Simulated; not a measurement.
## What goes wrong in a band-gap calculation: AlAs (F-43m)

How do typical input mistakes show in the output? The test case is AlAs (F-43m).

Method: DFT, PBE, plane waves, PAW; PAW set soft_1.

### 1. Set-up

Symmetry: F-43m, No. 216, cubic system. Conventional cell: a = 5.661 Å, b = 5.661 Å, c = 5.661 Å, α = 90.00°, β = 90.00°, γ = 90.00°. Nearest to Al lie 4 As at 2.45 Å. As has 4 Al at 2.45 Å nearest. Farther neighbours are not listed.

The cell and positions come from the Crystallography Open Database and are kept as given unless a step says otherwise.

### 2. The sound run: PBE bands

Levels along a band path, at the cheap level, show where the edges lie and whether the meshes to come will hold them.

input.yaml

```yaml
crystal:
  lattice:
    - [0.0, 2.8304, 2.8304]
    - [2.8304, 0.0, 2.8304]
    - [2.8304, 2.8304, 0.0]
  atoms:
    - { symbol: Al, position: [0.0, 0.0, 0.0] }
    - { symbol: As, position: [0.25, 0.25, 0.25] }
kpoints:
  mp_grid: { grid: [8, 8, 8] }
  band_path:
    path:
      - [[0.0, 0.0, 0.0], [-0.5, -0.5, 0.0], [-0.375, -0.375, 0.25]]
      - [[-0.375, 0.0, 0.375], [0.0, 0.0, 0.0], [0.0, 0.0, 0.5], [-0.5, -0.25, 0.25], [-0.5, -0.5, 0.0]]
    npoints: 10
hamiltonian:
  xc: pbe
  pseudopotentials: { kind: paw, paw: { folder: soft_1 } }
scf:
  occupations: { method: fermi_dirac, width: 0.02 }
  n_extra_bands: 4
output:
  eigenvalues: true
  write_density: true
  write_potential: true
  elf: true
  volumetric_format: npy
```

Launch:

```sh
$ dft run input.yaml --threads 3 --pin off --max-ram 92160MiB --backend cuda --events-out ev --progress --plain --runs-dir out --devices 1 --max-vram 13GiB
```

Numbers of over 12 decimals in the logs are rounded to 6 here.

Output:

```text
scf.n_extra_bands = 4 over 9 filled bands (N_el = 18.0): the run solves 13 bands
GPUs: using 1 of 1 available (devices: 1).
Engine: dft, x86_64-unknown-linux-gnu
Pseudopotentials: kind: paw
Pseudopotential: Al, paw, valence charge 3, recommended cutoff 420 eV (normal), soft_1/Al.paw
Pseudopotential: As, paw, valence charge 15, recommended cutoff 420 eV (normal), soft_1/As.paw
Functional definition: PBE
  parameter kappa = 0.804
  parameter beta = 0.066725
  exchange = pbe_x(kappa = kappa, mu = beta*pi^2/3)
  correlation = pbe_c(beta = beta)
device memory: the entry about to start is reckoned to put 0.7 GiB on a device that reports 50.5 GiB free (of which the cap on the GPU budget leaves the run 13.0 GiB)
GPU FFT provider: cuFFT
GPU libraries: cuBLAS 13.8.2, cuFFT 12.4.0, cuSOLVER 12.3.4
Crystal: 2 atoms, lattice volume = 45.350 Å³
Basis set: ecut = 420 eV, 893 PW (Γ)
Bands: 13, of which v1, the nominal top of the filled ones, is band 9 counted from 1 (8 counted from 0)
Symmetry: 24 space group operations
Space group: F-43m (ITA 216), of the structure as read, at distance tolerance 3.6e-5 Å
k-points: 29 of 512 (time reversal used)
Non-local potential: Al, projectors of the file, l = 0: 2, l = 1: 2, l = 2: 1
Non-local potential: As, projectors of the file, l = 0: 2, l = 1: 2, l = 2: 3, l = 3: 1
PAW form: soft (Blöchl's): semilocal exchange-correlation on the pseudo side does not see the compensation charge
PAW one-centre angular grid: Al, 110 points (default); XC on 64 Gauss nodes
PAW one-centre angular grid: As, 590 points (default); XC on 64 Gauss nodes
Initial density: superposition of atomic densities (chi_scale 0.1, normalization cell, long waves kept (reshape's long-wave potential 0.00 eV rms))
Initial wavefunctions: pseudopotential atomic-orbital guess
GPU buffer pool allocated for 19683 grid points (all kernels)
GPU transforms: local potential and band sums: pruned to the plane-wave sphere, on 25×27×27
Functional: x = pbe(κ = 0.804, μ = 0.219515), c = pbe(β = 0.066725)
SCF iter   1: F=—  HF=-5394.738548 eV  |F-HF|=—  |Δ(HF+E_count)|=         —  Δρ=3.65e-2  dr2=6.78e-1  ethr=3.10e-3  ⟨swp⟩=5.6  Hψ=2260  notcnv=0
preconditioner: auto → none  [insulator: Δε(μ)=1.808 eV  Ē_g=10.102 eV  σ=0.020 eV  W_gap=1.00  n_scr=14 (ndim 8)  ℏωp=15.6 eV  f_vac=0.000  D(μ)=0.00/eV (n_scr^D=0)  ε∞_Penn≈3.4]
SCF iter   2: F=—  HF=-5394.621595 eV  |F-HF|=—  |Δ(HF+E_count)|=   1.17e-1  Δρ=1.68e-2  dr2=9.49e-2  ethr=3.10e-3  ⟨swp⟩=2.1  Hψ=737  notcnv=0
SCF iter   3: F=—  HF=-5394.612653 eV  |F-HF|=—  |Δ(HF+E_count)|=   8.94e-3  Δρ=4.21e-3  dr2=9.23e-3  ethr=5.27e-4  ⟨swp⟩=3.0  Hψ=754  notcnv=0
SCF iter   4: F=—  HF=-5394.609956 eV  |F-HF|=—  |Δ(HF+E_count)|=   2.70e-3  Δρ=8.26e-4  dr2=1.62e-4  ethr=5.13e-5  ⟨swp⟩=2.1  Hψ=756  notcnv=0
SCF iter   5: F=—  HF=-5394.609990 eV  |F-HF|=—  |Δ(HF+E_count)|=   3.36e-5  Δρ=1.99e-4  dr2=7.13e-6  ethr=9.00e-7  ⟨swp⟩=2.7  Hψ=493  notcnv=0
SCF iter   6: F=—  HF=-5394.610024 eV  |F-HF|=—  |Δ(HF+E_count)|=   3.38e-5  Δρ=2.34e-5  dr2=1.28e-7  ethr=3.96e-8  ⟨swp⟩=2.2  Hψ=491  notcnv=0
SCF iter   7: F=-5394.610024 eV  HF=-5394.610024 eV  |F-HF|=8.55e-11  |Δ(HF+E_count)|=   1.91e-7  Δρ=1.76e-6  dr2=1.61e-9  ethr=5.56e-10  ⟨swp⟩=3.7  Hψ=1393  notcnv=0
SCF 1 converged in 7 iterations: F = -5394.610024 eV  dr2 = 1.61e-9
[...]
device memory: the entry about to start is reckoned to put 0.8 GiB on a device that reports 42.3 GiB free (of which the cap on the GPU budget leaves the run 13.0 GiB)
NSCF: frozen V_eff on 62 k-points, pencils in batches of 32, up to order 60
SCF converged after 7 iterations
Free energy (F): -5394.610024 eV
Harris-Foulkes:  -5394.610024 eV  (|F-HF|=8.55e-11)
Internal energy: -5394.610024 eV  (E = F + TS)
E sigma→0 (E₀):  -5394.610024 eV
Fermi energy:    6.832437 eV
--- Per-component energies (eV) ---
  E_band       = -271.021119
  E_kinetic    = 120.975765
  E_local      = -2379.862604  (includes V_loc(G=0)·N_el)
  E_nonlocal   = -383.149575
  E_hartree    = 1295.111535
  E_xc         = -108.371057
  E_vxc        = -103.281773  (∫ρ·V_xc dr)
  E_paw        = -2482.978025  (= ΣΔE_a)
  E_vpaw       = -115.924204  (= ΣTr[D̂ρ^β])
  E_aug_tail   = -0.000005  (compensation charges beyond the density's cutoff)
  E_ewald      = -1456.336059
  E_smearing   = -0.000000  (= −TS)
  E_closure    = 0.000000  (closes the sum)
  Σ components = -5394.610024   (vs F -5394.610024, Δ=0.00e0)
--- Band table (eV; the first three rows and the last of 29) ---
  k-point 0: bands = [... 5 lower, -5.7517, 6.1098, 6.1098, 6.1098, 8.1662, 10.4135, 10.4135, 10.4135]
  k-point 1: bands = [... 5 lower, -5.5992, 4.6870, 5.9498, 5.9498, 8.9120, 10.6947, 10.6947, 10.8166]
  k-point 2: bands = [... 5 lower, -5.1762, 2.7319, 5.6336, 5.6336, 8.7349, 11.0344, 11.0344, 12.5668]
  k-point 28: bands = [... 5 lower, -3.7583, 1.0346, 2.9419, 3.2974, 10.4384, 11.7611, 11.8253, 12.1765]
```

It took 4.9 s on 1 × NVIDIA H100 80GB HBM3 (shared by 6 runs) with 3 threads of AMD EPYC 7R13 (Zen 3), shared host; peak memory 0.89 GiB; 3.4 s of CPU time.

In the SCF lines HF is the Harris–Foulkes energy and dr2 the Hartree energy of the density residual, in eV; the loop may stop once dr2 is under the threshold and the program's other checks hold. Hψ counts applications of the Hamiltonian.

Numbers from this step:

| Item | Value |
| --- | --- |
| filled bands | 9 |
| gap | 1.445 eV |
| valence top at | Γ |
| conduction bottom at | X |
| least direct gap | 2.056 eV |

The gap is indirect, with the least direct gap 0.61 eV higher.

### 3. Faulty input 1

input.yaml, the sections that differ from step 2:

```yaml
kpoints:
  mp_grid: { grid: [8, 8, 8] }
  band_path:
    path:
      - [0.0, 0.0, 0.0]
      - [-0.5, -0.5, 0.0]
      - [-0.375, -0.375, 0.25]
      - [-0.375, 0.0, 0.375]
      - [0.0, 0.0, 0.5]
      - [-0.5, -0.25, 0.25]
    npoints: 1
scf:
  occupations: { method: fermi_dirac, width: 1.5 }
  n_extra_bands: 12
# crystal, hamiltonian, output: as in step 2
```

Output:

```text
[...]
GPUs: using 1 of 1 available (devices: 1).
[...]
GPU FFT provider: cuFFT
GPU libraries: cuBLAS 13.8.2, cuFFT 12.4.0, cuSOLVER 12.3.4
Crystal: 2 atoms, lattice volume = 45.350 Å³
Basis set: ecut = 420 eV, 893 PW (Γ)
Bands: 21, of which v1, the nominal top of the filled ones, is band 9 counted from 1 (8 counted from 0)
Symmetry: 24 space group operations
[...]
k-points: 29 of 512 (time reversal used)
[...]
GPU buffer pool allocated for 19683 grid points (all kernels)
[...]
SCF iter   1: F=—  HF=-5396.887097 eV  |F-HF|=—  |Δ(HF+E_count)|=         —  Δρ=2.66e-2  dr2=2.69e-1  ethr=3.10e-3  ⟨swp⟩=5.1  Hψ=2980  notcnv=0
[...]
SCF iter   8: F=-5396.852269 eV  HF=-5396.852269 eV  |F-HF|=1.58e-9  |Δ(HF+E_count)|=   2.80e-8  Δρ=2.93e-6  dr2=4.50e-9  ethr=5.56e-10  ⟨swp⟩=4.4  Hψ=2403  notcnv=0
SCF 1 converged in 8 iterations: F = -5396.852269 eV  dr2 = 4.50e-9
[...]
NSCF: frozen V_eff on 6 k-points
SCF converged after 8 iterations
Free energy (F): -5396.852269 eV
[...]
Internal energy: -5390.865141 eV  (E = F + TS)
E sigma→0 (E₀):  -5393.858705 eV
Entropy (-TS):   -5.987128 eV (-2993.564 meV/atom)
Fermi energy:    6.829244 eV
[...]
--- Band table (eV; the first three rows and the last of 29) ---
  k-point 0: bands = [... 5 lower, -6.0129, 5.8438, 5.8438, 5.8438, 7.9595, 10.3420, 10.3420, 10.3420, ... 8 higher]
  k-point 1: bands = [... 5 lower, -5.8640, 4.4600, 5.6918, 5.6918, 8.7290, 10.6160, 10.6160, 10.6803, ... 8 higher]
  k-point 2: bands = [... 5 lower, -5.4528, 2.5403, 5.3876, 5.3876, 8.6000, 10.9519, 10.9519, 12.3561, ... 8 higher]
  k-point 28: bands = [... 5 lower, -4.1000, 0.9038, 2.7574, 3.1299, 10.2751, 11.5968, 11.7413, 12.0567, ... 8 higher]
```

Run time: 4.3 s. Hardware: 1 × NVIDIA H100 80GB HBM3 (shared by 6 runs) with 3 threads; peak memory 0.9 GiB; 4.6 s of CPU time.

It printed:

| Property | Result |
| --- | --- |
| Fermi energy | 6.829 eV |
| gap | 1.623 eV |
| least direct gap | 2.116 eV |

Q: What is wrong here?

The run ended normally, though the input holds a fault or crude settings.

The fault: smearing of electronvolts. Such a width moves electrons across the gap and changes the density. The gap by band count reads 1.62 eV against 1.45 eV.

### 4. Faulty input 2

input.yaml, the sections that differ from step 3:

```yaml
kpoints:
  mp_grid: { grid: [1, 1, 1] }
scf:
  occupations: { method: fermi_dirac, width: 0.02 }
  n_extra_bands: 4
# crystal, hamiltonian, output: as in step 3
```

Output:

```text
[...]
GPUs: using 1 of 1 available (devices: 1).
[...]
GPU FFT provider: cuFFT
GPU libraries: cuBLAS 13.8.2, cuFFT 12.4.0, cuSOLVER 12.3.4
Crystal: 2 atoms, lattice volume = 45.350 Å³
Basis set: ecut = 420 eV, 893 PW (Γ)
Bands: 13, of which v1, the nominal top of the filled ones, is band 9 counted from 1 (8 counted from 0)
Symmetry: 24 space group operations
[...]
k-points: 1
[...]
GPU buffer pool allocated for 19683 grid points (all kernels)
[...]
SCF iter   1: F=—  HF=-5381.764073 eV  |F-HF|=—  |Δ(HF+E_count)|=         —  Δρ=9.02e-2  dr2=5.86e0  ethr=3.10e-3  ⟨swp⟩=5.0  Hψ=72  notcnv=0
[...]
SCF iter   8: F=-5380.357110 eV  HF=-5380.357110 eV  |F-HF|=3.27e-10  |Δ(HF+E_count)|=   2.76e-8  Δρ=1.27e-6  dr2=9.84e-10  ethr=2.29e-10  ⟨swp⟩=1.0  Hψ=34  notcnv=0
SCF 1 converged in 8 iterations: F = -5380.357110 eV  dr2 = 9.84e-10
[...]
SCF converged after 8 iterations
Free energy (F): -5380.357110 eV
[...]
Internal energy: -5380.357110 eV  (E = F + TS)
E sigma→0 (E₀):  -5380.357110 eV
Fermi energy:    8.245065 eV
[...]
--- Band table (eV) ---
  k-point 0: bands = [... 5 lower, -4.5753, 7.2501, 7.2501, 7.2501, 9.2180, 10.9258, 10.9258, 10.9258]
```

Run time: 3 s. Hardware: 1 × NVIDIA H100 80GB HBM3 (shared by 6 runs) with 3 threads; peak memory 0.83 GiB; 2.4 s of CPU time.

It printed:

```
Fermi energy     : 8.245 eV
gap              : 1.968 eV
least direct gap : 1.968 eV
```

Q: What is the fault?

The run ended normally, though the input holds a fault or crude settings.

The fault: gap read at the zone centre alone. One k point gives a poor density, and only the levels at Γ. The gap by band count reads 1.97 eV against 1.45 eV.

### 5. Faulty input 3

input.yaml, the sections that differ from step 4:

```yaml
kpoints:
  mp_grid: { grid: [8, 8, 8] }
scf:
  occupations: { method: fixed }
  n_extra_bands: 4
  mixing_beta: 0.3
output:
  eigenvalues: true
# crystal, hamiltonian: as in step 4
```

Launch:

```sh
$ dft run input.yaml --threads 3 --pin off --max-ram 92160MiB --backend cpu --events-out ev --progress --plain --runs-dir out
```

Output:

```text
Error: YAML parse error: error: line 17 column 3: unknown field `mixing_beta`, expected one of max_iter, algorithm, n_extra_bands, self_checks, convergence, lower_state_search, omitted_lower_state_checks, lower_solution_reach, mixing, occupations, eigensolver, initial_density, exx
  --> <input>:17:3
   |
15 |   occupations: { method: fixed }
16 |   n_extra_bands: 4
17 |   mixing_beta: 0.3
   |   ^ unknown field `mixing_beta`, expected one of max_iter, algorithm, n_extra_bands, self_checks, convergence, lower_state_search, omitted_lower_state_checks, lower_solution_reach, mixing, occupations, eigensolver, initial_density, exx
18 | output:
19 |   eigenvalues: true
   |
```

Elapsed: 0.05 s, on 3 threads; peak memory 0.028 GiB.

Question: What is wrong here?

The run ended with an error.

The program's message: “Error: YAML parse error: error: line 17 column 3: unknown field `mixing_beta`, expected one of max_iter, algorithm, n_extra_bands, self_checks, convergence, lower_state_search, omitted_lower_state_che …”

The fault: a key or word of another program. The word belongs to another program; here the wavefunction cutoff is basis.ecutwfc, the mesh kpoints.mp_grid and the screened hybrid hse06.

### 6. Faulty input 4

input.yaml, the sections that differ from step 5:

```yaml
kpoints:
  mp_grid: { grid: [3, 3, 3] }
scf:
  occupations: { method: fermi_dirac, width: 0.02 }
  n_extra_bands: 4
output:
  eigenvalues: true
  write_density: true
  write_potential: true
  elf: true
  volumetric_format: npy
# crystal, hamiltonian: as in step 5
```

Launch:

```sh
$ dft run input.yaml --threads 3 --pin off --max-ram 92160MiB --backend cuda --events-out ev --progress --plain --runs-dir out --devices 1 --max-vram 13GiB
```

Output:

```text
[...]
GPUs: using 1 of 1 available (devices: 1).
[...]
concurrent solve slots: 2 of 3 are kept, ahead of what memory takes: no pass of the eigensolver takes more rounds on 2
[...]
GPU FFT provider: cuFFT
GPU libraries: cuBLAS 13.8.2, cuFFT 12.4.0, cuSOLVER 12.3.4
Crystal: 2 atoms, lattice volume = 45.350 Å³
Basis set: ecut = 420 eV, 893 PW (Γ)
Bands: 13, of which v1, the nominal top of the filled ones, is band 9 counted from 1 (8 counted from 0)
Symmetry: 24 space group operations
[...]
k-points: 4 of 27 (time reversal used)
[...]
GPU buffer pool allocated for 19683 grid points (all kernels)
[...]
SCF iter   1: F=—  HF=-5394.363451 eV  |F-HF|=—  |Δ(HF+E_count)|=         —  Δρ=4.03e-2  dr2=8.89e-1  ethr=3.10e-3  ⟨swp⟩=5.8  Hψ=316  notcnv=0
[...]
SCF iter   7: F=-5394.182109 eV  HF=-5394.182109 eV  |F-HF|=1.09e-9  |Δ(HF+E_count)|=   4.12e-7  Δρ=2.16e-6  dr2=2.84e-9  ethr=5.56e-10  ⟨swp⟩=4.5  Hψ=192  notcnv=0
SCF 1 converged in 7 iterations: F = -5394.182109 eV  dr2 = 2.84e-9
[...]
SCF converged after 7 iterations
Free energy (F): -5394.182109 eV
[...]
Internal energy: -5394.182109 eV  (E = F + TS)
E sigma→0 (E₀):  -5394.182109 eV
Fermi energy:    7.181281 eV
[...]
--- Band table (eV) ---
  k-point 0: bands = [... 5 lower, -5.6433, 6.2189, 6.2189, 6.2189, 8.2593, 10.4470, 10.4470, 10.4470]
  k-point 1: bands = [... 5 lower, -4.6885, 1.7015, 5.5488, 5.5488, 8.5495, 11.0215, 11.0215, 13.7036]
  k-point 2: bands = [... 5 lower, -4.3459, 1.9066, 4.4105, 4.4105, 8.1575, 9.1763, 14.3484, 14.3484]
  k-point 3: bands = [... 5 lower, -3.7904, 1.1282, 2.6733, 4.6692, 8.7638, 12.5351, 13.4756, 13.7958]
```

It took 4.7 s on 1 × NVIDIA H100 80GB HBM3 (shared by 6 runs) with 3 threads; peak memory 0.89 GiB.

It printed:

* Fermi energy: 7.181 eV
* gap: 1.939 eV
* least direct gap: 2.040 eV

Q: What is wrong here?

The run ended normally, though the input holds a fault or crude settings.

The fault: gap read off a coarse mesh, no band path. The gap is then the least over a few points, which may miss the edges; the density is rough too. The gap by band count reads 1.94 eV against 1.45 eV.

### 7. What came out

```yaml
sound_run: gap 1.45 eV
smearing_of_electronvolts: converged, gap 1.62 eV
gap_read_at_the_zone_centre_alone: converged, gap 1.97 eV
a_key_or_word_of_another_program: refused
gap_read_off_a_coarse_mesh_no_band_path: converged, gap 1.94 eV
```

What this shows: 3 of the 4 faulty inputs ran to the end and printed a gap: a normal exit is no proof of a sound input, and warnings, forces and pressure in the log are worth a look.

[Paths, hosts, dates, memory and timing lines, banners, echoed tables and standing remarks are left out of the program output.]

[Logs are printed without paths, hosts, clocks, repeated set-up lines and the standing remarks that a program may print on its own settings, such as how far it seeks lower states.]

[Runs of the session that timed out or met a known fault of the program may be left out.]

[Cells called generated may have been cut or substituted from an entry of the Crystallography Open Database or the Materials Project.]

[Hosts, paths, dates, database ids (printed as entryN), source tags and the programs' standing remarks are cut or masked in the printed files.]
